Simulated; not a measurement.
# Charge state 0 of V_F in LiF (Fm-3m)

Wanted: the geometry of V_F at charge 0 in LiF (Fm-3m), and the states that it brings. We take a cell of 32 host atoms with 1 F taken out.

Program: an electronic-structure code. Level of theory: plane-wave PAW DFT, PBEsol; relaxation and single points of a defect supercell. Results are calculated unless marked as measured.

## 1. The starting structure

The cell holds 31 atoms: 16 Li and 15 F. Its edges and angles: a = 6.940 Å, b = 6.940 Å, c = 6.940 Å, α = 109.5°, β = 109.5°, γ = 109.5°. It derives from LiF (space group Fm-3m). Nearest the centre at fractional (0.500, 0.500, 0.500): Li7 at 2.00 Å, Li6 at 2.00 Å, Li12 at 2.00 Å, Li10 at 2.00 Å, Li16 at 2.00 Å, Li15 at 2.00 Å, F30 at 2.83 Å, F31 at 2.83 Å.

The host's dielectric constants go in as inputs: 2.09 for the electrons alone, 9.46 with the ions, from a response run on this crystal (DFPT, PBEsol) at that run's own cell.

The cell's shortest repeat is 6.9 Å.

Spin is on, and the cell's moment is fixed at 1 μB.

## 2. Relaxation, PBEsol

Random displacements of about 0.05 Å break the site symmetry at the start, so that the relaxation can reach a distorted minimum if there is one. Forces are taken at one point at (¼, ¼, ¼). The electron count is odd, so at least one spin is unpaired; this run locks the moment at 1 μB.

q0_M1.relax/input.yaml reads:

```yaml
crystal:
  lattice:
    - [-4.0065877, 4.0065877, 4.0065877]
    - [4.0065877, -4.0065877, 4.0065877]
    - [4.0065877, 4.0065877, -4.0065877]
  atoms:
    - { symbol: Li, position: [0.0, 0.0, 0.0] }
    - { symbol: Li, position: [0.0, 0.25, 0.75] }
    - { symbol: Li, position: [0.0, 0.5, 0.5] }
    - { symbol: Li, position: [0.0, 0.75, 0.25] }
    - { symbol: Li, position: [0.25, 0.0, 0.75] }
    - { symbol: Li, position: [0.25, 0.25, 0.5] }
    - { symbol: Li, position: [0.25, 0.5, 0.25] }
    - { symbol: Li, position: [0.25, 0.75, 0.0] }
    - { symbol: Li, position: [0.5, 0.0, 0.5] }
    - { symbol: Li, position: [0.5, 0.25, 0.25] }
    - { symbol: Li, position: [0.5, 0.5, 0.0] }
    - { symbol: Li, position: [0.5, 0.75, 0.75] }
    - { symbol: Li, position: [0.75, 0.0, 0.25] }
    - { symbol: Li, position: [0.75, 0.25, 0.0] }
    - { symbol: Li, position: [0.75, 0.5, 0.75] }
    - { symbol: Li, position: [0.75, 0.75, 0.5] }
    - { symbol: F, position: [0.0, 0.0, 0.5] }
    - { symbol: F, position: [0.0, 0.25, 0.25] }
    - { symbol: F, position: [0.0, 0.5, 0.0] }
    - { symbol: F, position: [0.0, 0.75, 0.75] }
    - { symbol: F, position: [0.25, 0.0, 0.25] }
    - { symbol: F, position: [0.25, 0.25, 0.0] }
    - { symbol: F, position: [0.25, 0.5, 0.75] }
    - { symbol: F, position: [0.25, 0.75, 0.5] }
    - { symbol: F, position: [0.5, 0.0, 0.0] }
    - { symbol: F, position: [0.5, 0.25, 0.75] }
    - { symbol: F, position: [0.5, 0.5, 0.5] }
    - { symbol: F, position: [0.5, 0.75, 0.25] }
    - { symbol: F, position: [0.75, 0.0, 0.75] }
    - { symbol: F, position: [0.75, 0.25, 0.5] }
    - { symbol: F, position: [0.75, 0.5, 0.25] }
    - { symbol: F, position: [0.75, 0.75, 0.0] }
  supercell: [1, 1, 1]
  defects: [{ vacancy: 26 }]
basis:
  ecutwfc: 420
  xc_grid: 2
hamiltonian:
  xc: pbesol
  pseudopotentials: { kind: paw, paw: { folder: soft_1 }, xc_functional: pbe }
kpoints:
  mp_grid: { grid: [1, 1, 1], shift: [0.25, 0.25, 0.25] }
magnetization:
  spin_polarized: true
  initial_magnetization: 1
  spin_locking: { lock_magnetization: hard }
scf:
  occupations: { method: fixed }
  max_iter: 100
output:
  forces: true
  charged_corrections: { epsilon: 2.09, static_epsilon: 9.46 }
relax:
  f_tol: 0.02
  max_steps: 80
  random_displacement: { amplitude: 0.05, seed: 9668 }
checkpoint:
  write: "../q0_M1.relax.run"
  compress: false
  write_wavefunctions: true
  write_every: 100000
```

Run with:

```console
dft run input.yaml --threads 4 --pin off --max-ram 7536MiB --backend cpu --events-out ev --progress --plain --runs-dir out
```

Numbers of over 12 decimals in the logs are rounded to 6 here.

The program printed:

```text
[... repeated set-up lines and file paths are left out, and long positions are rounded to six places ...]
Engine: dft, aarch64-unknown-linux-gnu
Pseudopotentials: kind: paw
Pseudopotential: Li, paw, valence charge 3, recommended cutoff 420 eV (normal), soft_1/Li.paw
Pseudopotential: F, paw, valence charge 7, recommended cutoff 420 eV (normal), soft_1/F.paw
Functional definition: PBEsol
  exchange = pbesol_x
  correlation = pbesol_c
Crystal: 31 atoms, lattice volume = 257.267 Å³
Basis set: ecut = 420 eV, 5017 PW (Γ), exchange–correlation on 96×96×96 points (8 copies of the dense FFT grid, shifted against one another)
Bands: 108, of which v1, the nominal top of the filled ones, is band 77 counted from 1 (76 counted from 0)
Symmetry: 1 space group operations
k-points: 1
Non-local potential: Li, projectors of the file, l = 0: 3, l = 1: 2, l = 2: 1
Non-local potential: F, projectors of the file, l = 0: 2, l = 1: 2, l = 2: 1
PAW form: soft (Blöchl's): semilocal exchange-correlation on the pseudo side does not see the compensation charge
PAW frozen core: F, regenerated for the run's functional, and the local potential with it (the file was generated under x = pbe(κ = 0.804, μ = 0.219515), c = pbe(β = 0.066725))
PAW one-centre angular grid: Li, 110 points (default); XC on 64 Gauss nodes
PAW one-centre angular grid: F, 110 points (default); XC on 64 Gauss nodes
Initial density: superposition of atomic densities (chi_scale 0.1, normalization cell, long waves kept (reshape's long-wave potential 0.24 eV rms))
Starting moments: Σ|m| = 1 μB on 31 of 31 sites
Initial wavefunctions: pseudopotential atomic-orbital guess
Functional: x = pbesol(κ = 0.804, μ = 0.123457), c = pbesol(β = 0.046)
SCF iter   1: F=—  HF=-15299.285162 eV  |F-HF|=—  |Δ(HF+E_count)|=         —  Δρ=3.63e-2 (↑3.32e-2 ↓3.63e-2)  dr2=7.68e0  dr2_m=1.15e-1  M=1.000 μB ∫|m|=1.016 μB  β_m=0.30  ethr=3.10e-3  ⟨swp⟩=4.0  Hψ=708  notcnv=0  defer=56
preconditioner: auto → Resta (q_TF=auto, 2.502 Å⁻¹)  ε∞=2.8  [insulator: Δε(μ)=4.099 eV  Ē_g=19.144 eV  n_scr=78 (ndim 8)  ℏωp=25.5 eV  f_vac=0.000  ε∞_Penn≈2.8]
spin=Collinear: Resta preconditioning applied to the charge; magnetization (m = ρ↑ − ρ↓) channel mixes plain (no charge-response kernel on spin).
SCF iter   2: F=—  HF=-15299.285154 eV  |F-HF|=—  |Δ(HF+E_count)|=   7.26e-6  Δρ=2.36e-2 (↑2.03e-2 ↓2.36e-2)  dr2=2.96e0  dr2_m=6.20e-2  M=1.000 μB ∫|m|=1.019 μB  β_m=0.50  ethr=3.10e-3  ⟨swp⟩=3.0  Hψ=321  notcnv=0  defer=56
SCF iter   3: F=—  HF=-15300.128229 eV  |F-HF|=—  |Δ(HF+E_count)|=   8.43e-1  Δρ=8.12e-3 (↑7.23e-3 ↓8.12e-3)  dr2=4.24e-1  dr2_m=5.93e-3  M=1.000 μB ∫|m|=1.022 μB  β_m=0.61  ethr=1.93e-3  ⟨swp⟩=3.0  Hψ=249  notcnv=0  defer=56
SCF iter   4: F=—  HF=-15300.171886 eV  |F-HF|=—  |Δ(HF+E_count)|=   4.37e-2  Δρ=1.31e-3 (↑1.11e-3 ↓1.31e-3)  dr2=8.15e-3  dr2_m=2.63e-4  M=1.000 μB ∫|m|=1.013 μB  β_m=0.80  ethr=2.77e-4  ⟨swp⟩=3.5  Hψ=324  notcnv=0  defer=57
SCF iter   5: F=—  HF=-15300.196818 eV  |F-HF|=—  |Δ(HF+E_count)|=   2.49e-2  Δρ=3.82e-4 (↑3.78e-4 ↓3.82e-4)  dr2=8.52e-4  dr2_m=3.63e-6  M=1.000 μB ∫|m|=1.011 μB  β_m=0.72  ethr=5.33e-6  ⟨swp⟩=3.5  Hψ=321  notcnv=0  defer=59
SCF iter   6: F=—  HF=-15300.196374 eV  |F-HF|=—  |Δ(HF+E_count)|=   4.45e-4  Δρ=1.26e-4 (↑1.24e-4 ↓1.26e-4)  dr2=9.73e-5  dr2_m=8.64e-7  M=1.000 μB ∫|m|=1.011 μB  β_m=0.68  ethr=5.57e-7  ⟨swp⟩=2.5  Hψ=324  notcnv=0  defer=59
SCF iter   7: F=—  HF=-15300.196353 eV  |F-HF|=—  |Δ(HF+E_count)|=   2.12e-5  Δρ=2.56e-5 (↑2.56e-5 ↓2.30e-5)  dr2=5.53e-6  dr2_m=1.41e-7  M=1.000 μB ∫|m|=1.011 μB  β_m=0.84  ethr=6.54e-9  ⟨swp⟩=2.0  Hψ=658  notcnv=0
SCF iter   8: F=-15300.196355 eV  HF=-15300.196355 eV  |F-HF|=7.83e-8  |Δ(HF+E_count)|=   2.24e-6  Δρ=5.82e-6 (↑5.82e-6 ↓5.37e-6)  dr2=2.97e-7  dr2_m=3.15e-9  M=1.000 μB ∫|m|=1.011 μB  ethr=3.62e-9  ⟨swp⟩=3.0  Hψ=397  notcnv=0
SCF 1 converged in 8 iterations: F = -15300.196355 eV  dr2 = 2.97e-7
  greatest PAW one-centre occupation: 1.000 electrons in one spin orbital (limit 2), on the Li atom at site 12 (counted from 0), in its partial waves of l = 0
relax step   1: F+E_penalty+E_count = -15300.19635484 eV  Δ(F+E_penalty+E_count) = +0.000e0 eV  max|allowed force component| = 3.237e-1 eV/Å  Δτ_max = 0.0000 Å  (8 SCF iters, dr2 threshold 1.00e-5 eV, accepted)
[... the SCF cycles and remarks between the steps are left out from here to the last step ...]
relax step   2: F+E_penalty+E_count = -15300.29397256 eV  Δ(F+E_penalty+E_count) = -9.762e-2 eV  max|allowed force component| = 2.464e-1 eV/Å  Δτ_max = 0.0388 Å  (6 SCF iters, dr2 threshold 6.55e-6 eV, accepted)
relax step   3: F+E_penalty+E_count = -15300.38749019 eV  Δ(F+E_penalty+E_count) = -9.352e-2 eV  max|allowed force component| = 1.163e-2 eV/Å  Δτ_max = 0.0589 Å  (6 SCF iters, dr2 threshold 3.80e-6 eV, accepted)
iter 1 solved again at ethr=3.92e-10 eV; its pass at ethr=3.10e-3 eV (dr2=6.00e-7 eV) is discarded
SCF iter   1: F=—  HF=-15300.387490 eV  |F-HF|=—  |Δ(HF+E_count)|=         —  Δρ=9.79e-6 (↑9.41e-6 ↓9.79e-6)  dr2=5.98e-7  dr2_m=3.68e-9  M=1.000 μB ∫|m|=1.011 μB  β_m=0.30  ethr=3.92e-10  ⟨swp⟩=1.0  Hψ=547  notcnv=0  defer=52
SCF iter   2: F=—  HF=-15300.387490 eV  |F-HF|=—  |Δ(HF+E_count)|=   4.74e-8  Δρ=4.90e-6 (↑4.63e-6 ↓4.90e-6)  dr2=1.91e-7  dr2_m=2.10e-9  M=1.000 μB ∫|m|=1.011 μB  β_m=0.44  ethr=3.91e-10  ⟨swp⟩=3.0  Hψ=315  notcnv=0  defer=52
iter 3 did not close the SCF: its close was put off for a magnetic moment that had not settled (scf_convergence_deferred on its scf_iter line)
SCF iter   3: F=-15300.387490 eV  HF=-15300.387490 eV  |F-HF|=1.45e-8  |Δ(HF+E_count)|=   4.34e-8  Δρ=2.06e-6 (↑2.02e-6 ↓2.06e-6)  dr2=4.74e-8  dr2_m=4.68e-10  M=1.000 μB ∫|m|=1.011 μB  β_m=0.72  ethr=6.54e-11  ⟨swp⟩=3.0  Hψ=468  notcnv=0
SCF iter   4: F=-15300.387490 eV  HF=-15300.387490 eV  |F-HF|=3.26e-10  |Δ(HF+E_count)|=   2.13e-8  Δρ=3.10e-7 (↑3.01e-7 ↓3.10e-7)  dr2=6.31e-10  dr2_m=1.18e-11  M=1.000 μB ∫|m|=1.011 μB  ethr=3.10e-11  ⟨swp⟩=1.0  Hψ=479  notcnv=0
SCF 4 converged in 4 iterations: F = -15300.387490 eV  dr2 = 6.31e-10
relax step   4: F+E_penalty+E_count = -15300.38749043 eV  Δ(F+E_penalty+E_count) = -2.372e-7 eV  max|allowed force component| = 1.156e-2 eV/Å  Δτ_max = 0.0000 Å  (4 SCF iters, accepted)
NSCF: frozen V_eff on 1 k-points
the band table was solved once a step of the walk had ended and its energy, with any forces and stress, was formed, with the checks that follow a solve (1148 applications of the Hamiltonian). They found nothing against the state; [...]
SCF converged after 4 iterations
Magnetization: 1.0000 μB (77.0000 up, 76.0000 down)
Absolute magnetization: 1.0106 μB (∫|ρ↑−ρ↓|, with the PAW one-centre terms)
Spin contamination: 0.0009 ħ² per cell (⟨S²⟩ above its minimum at these occupations)
Per-site moments (μB) at R_I (Å): [(0.000324954, 0.825319), (0.000822593, 0.822742), (0.000326631, 0.825862), [... 28 left out ...]
Free energy (F): -15300.387490 eV
Harris-Foulkes:  -15300.387490 eV  (|F-HF|=3.26e-10)
Internal energy: -15300.387490 eV  (E = F + TS)
E sigma→0 (E₀):  -15300.387490 eV
Fermi energy:    6.623026 (↑ 6.623026, ↓ 0.544433) eV
--- Per-component energies (eV) ---
  E_band       = -1867.117174
  E_kinetic    = 3252.529997
  E_local      = -10341.104621  (includes V_loc(G=0)·N_el)
  E_nonlocal   = 1002.587293
  E_hartree    = 3625.612816
  E_xc         = -1296.776466
  E_vxc        = -1675.359145  (∫ρ·V_xc dr)
  E_paw        = -3336.081535  (= ΣΔE_a)
  E_vpaw       = -1357.010137  (= ΣTr[D̂ρ^β])
  E_aug_tail   = 0.014990  (compensation charges beyond the density's cutoff)
  E_ewald      = -8207.806604
  E_core_change = 0.636640  (= ΣΔE_core)
  E_smearing   = -0.000000  (= −TS)
  E_closure    = 0.000000  (closes the sum)
  Σ components = -15300.387490   (vs F -15300.387490, Δ=0.00e0)
--- Forces (eV/Å), atoms counted from 1 ---
  atom   1  Li     0.00095561    -0.00620769    -0.00427876
  atom   2  Li     0.00031036    -0.00242901     0.00071962
  atom   3  Li     0.00438526    -0.00291347     0.00031963
  atom   4  Li    -0.00314547    -0.00452578    -0.00046916
  atom   5  Li    -0.00108391    -0.00322257    -0.00100598
  atom   6  Li     0.00039736    -0.00004319    -0.01140951
  atom   7  Li     0.00042434    -0.01135530     0.00299354
  atom   8  Li     0.00328321     0.00036855    -0.00195436
  atom   9  Li     0.00455616    -0.00228539     0.00098555
  atom  10  Li    -0.01072719    -0.00438202    -0.00024108
  atom  11  Li    -0.00150354    -0.00263839     0.00195599
  atom  12  Li     0.01155961    -0.00014421     0.00314485
  atom  13  Li     0.00042973    -0.00068066    -0.00613497
  atom  14  Li     0.00188905    -0.00380444     0.00298773
  atom  15  Li    -0.00300590     0.00450142     0.00070038
  atom  16  Li    -0.00294958    -0.00009010     0.00981844
  atom  17  F      0.00144871     0.00450405     0.00099903
  atom  18  F      0.00079500     0.00559817     0.00497832
  atom  19  F     -0.00022067     0.00179010     0.00070122
  atom  20  F     -0.00287233     0.00203967     0.00049781
  atom  21  F      0.00258616     0.00248325     0.00367572
  atom  22  F      0.00113809     0.00460204     0.00154316
  atom  23  F     -0.00430177     0.00215682     0.00266363
  atom  24  F     -0.00399715     0.00543578    -0.00245725
  atom  25  F     -0.00191355     0.00324039     0.00263309
  atom  26  F     -0.00035763     0.00081905     0.00102377
  atom  27  F     -0.00095965     0.00293967    -0.00484389
  atom  28  F     -0.00301314     0.00150190    -0.00498748
  atom  29  F      0.00624006     0.00195155    -0.00092553
  atom  30  F      0.00050437     0.00062223    -0.00150382
  atom  31  F     -0.00085204     0.00016526    -0.00211835
  max |Σ_I F_I| component: 1.14e-5 eV/Å
--- Band table (eV) ---
  k-point 0 ↑: bands = ["-39.4522", "-39.4519", "-39.4513", "-39.4339", [... 100 left out ...] "18.2700", "18.2711", "18.2723", "18.6135"]
  k-point 0 ↓: bands = ["-39.4474", "-39.4470", "-39.4464", "-39.4159", [... 100 left out ...] "18.4435", "18.4448", "18.4455", "18.6876"]
--- Relaxed structure (4 steps of the walk, 4 accepted, 0 SCFs on fresh bases) ---
  F+E_penalty+E_count = -15300.38749043 eV   max|allowed force component| = 1.156e-2 eV/Å
  atoms:
    - { symbol: Li, position: [-0.000499, 0.001263, -0.000125] }
    - { symbol: Li, position: [-0.000943, 0.251125, 0.749715] }
    - { symbol: Li, position: [-0.000931, 0.501032, 0.499645] }
    - { symbol: Li, position: [-0.000768, 0.751328, 0.250044] }
    - { symbol: Li, position: [0.249225, 0.001306, 0.749862] }
    - { symbol: Li, position: [0.244319, 0.246308, 0.499775] }
    - { symbol: Li, position: [0.244019, 0.501027, 0.244750] }
    - { symbol: Li, position: [0.249091, 0.751120, -0.000452] }
    - { symbol: Li, position: [0.499129, 0.000943, 0.499532] }
    - { symbol: Li, position: [0.499380, 0.246390, 0.245180] }
    - { symbol: Li, position: [0.499149, 0.501225, -4.642630563078546e-6] }
    - { symbol: Li, position: [0.498971, 0.755867, 0.754545] }
    - { symbol: Li, position: [0.749308, 0.001315, 0.249604] }
    - { symbol: Li, position: [0.748987, 0.250936, -0.000344] }
    - { symbol: Li, position: [0.754163, 0.501324, 0.755062] }
    - { symbol: Li, position: [0.753992, 0.756244, 0.499896] }
    - { symbol: F, position: [-0.001038, 0.001187, 0.499567] }
    - { symbol: F, position: [-0.003094, 0.250094, 0.248548] }
    - { symbol: F, position: [-0.001007, 0.501156, -0.000310] }
    - { symbol: F, position: [0.000846, 0.752189, 0.750639] }
    - { symbol: F, position: [0.247996, -0.000836, 0.248643] }
    - { symbol: F, position: [0.247980, 0.250213, -0.002293] }
    - { symbol: F, position: [0.247937, 0.501204, 0.750638] }
    - { symbol: F, position: [0.248019, 0.752249, 0.499657] }
    - { symbol: F, position: [0.498845, 0.001135, -0.000434] }
    - { symbol: F, position: [0.498997, 0.250251, 0.750635] }
    - { symbol: F, position: [0.499076, 0.752239, 0.248647] }
    - { symbol: F, position: [0.750038, 0.003246, 0.750625] }
    - { symbol: F, position: [0.749972, 0.250113, 0.499457] }
    - { symbol: F, position: [0.749993, 0.501190, 0.248755] }
    - { symbol: F, position: [0.750023, 0.752203, 0.001584] }
```

Run time: 9.4 s. Hardware: 4 threads of Arm Neoverse V1, shared host; peak memory 0.6 GiB.

Step by step:

| step | energy less that of the first step (eV) | largest force component (eV/Å) |
| --- | --- | --- |
| 1 | 0.0000 | 0.3237 |
| 2 | -0.0976 | 0.2464 |
| 3 | -0.1911 | 0.0116 |
| 4 | -0.1911 | 0.0116 |

The atoms that moved most (Å, from the sites as typed, ahead of the random displacement, the mean shift of all atoms taken out):

| atom | dx | dy | dz | length |
| --- | --- | --- | --- | --- |
| Li15 | 0.002 | 0.041 | 0.000 | 0.041 |
| Li7 | 0.000 | -0.039 | -0.001 | 0.040 |
| Li16 | 0.001 | 0.000 | 0.039 | 0.039 |
| Li6 | 0.000 | 0.001 | -0.039 | 0.039 |
| Li10 | -0.039 | 0.002 | 0.000 | 0.039 |
| Li12 | 0.039 | 0.000 | -0.001 | 0.039 |
| F18 | 0.000 | -0.009 | -0.008 | 0.012 |
| F27 | 0.000 | -0.008 | 0.009 | 0.012 |

Final coordinates:

```xyz
31
Lattice="-4.0066 4.0066 4.0066 4.0066 -4.0066 4.0066 4.0066 4.0066 -4.0066" Properties=species:S:1:pos:R:3 pbc="T T T"
Li    0.0066   -0.0076    0.0036
Li    4.0137    1.9939   -2.0014
Li    4.0130   -0.0093    0.0018
Li    4.0152   -2.0115    2.0054
Li    2.0111    3.9977   -2.0006
Li    2.0104    1.9944   -0.0367
Li    2.0103   -0.0491    2.0045
Li    2.0096   -2.0132    4.0092
Li    0.0054    3.9974    0.0022
Li   -0.0313    1.9960    2.0057
Li    0.0083   -0.0083    4.0081
Li    4.0524    1.9939    2.0045
Li   -1.9968    3.9970    2.0074
Li   -1.9969    1.9941    4.0077
Li    2.0122    4.0382    2.0050
Li    2.0119    1.9939    4.0480
F     2.0105    1.9926   -2.0010
F     2.0102   -0.0186   -0.0062
F     2.0107   -2.0132    2.0051
F     6.0178   -0.0028    0.0096
F    -0.0008    1.9932   -0.0059
F    -0.0002   -0.0181    2.0052
F     4.0222    1.9928   -0.0060
F     4.0222   -0.0183    2.0057
F    -1.9959    1.9924    2.0050
F     2.0109    4.0041   -0.0056
F     2.0105   -0.0181    4.0173
F     0.0154    5.9995    0.0107
F    -0.0016    4.0038    2.0058
F    -0.0002    1.9935    4.0163
F     0.0151   -0.0024    6.0125
```

The largest force component ends at 0.0116 eV/Å, within the tolerance of 0.02 eV/Å. The energy fell by 0.19 eV, counted from the randomly displaced start.

Neighbours of the ideal centre at the end:

| atom | distance (Å) |
| --- | --- |
| Li10 | 2.035 |
| Li15 | 2.035 |
| Li6 | 2.040 |
| Li16 | 2.045 |
| Li12 | 2.049 |
| Li7 | 2.052 |
| F29 | 2.832 |
| F26 | 2.835 |
| F21 | 2.838 |
| F20 | 2.838 |
| F30 | 2.840 |
| F31 | 2.842 |
| F22 | 2.846 |
| F23 | 2.848 |
| F18 | 2.851 |
| F28 | 2.852 |

(Part 1 of 2 ends here.)

[Logs are printed without paths, hosts, clocks, repeated set-up lines and the standing remarks that a program may print on its own settings, such as how far it seeks lower states.]

[Hosts, paths, dates, database ids (printed as entryN), source tags and the programs' standing remarks are cut or masked in the printed files.]

[A defect's name tells the site on which it was built; relaxed atoms can leave that site.]

[For some hosts the program warned that the k-mesh of the response run may be too coarse for force constants and the static dielectric constant; such warnings are not shown here.]
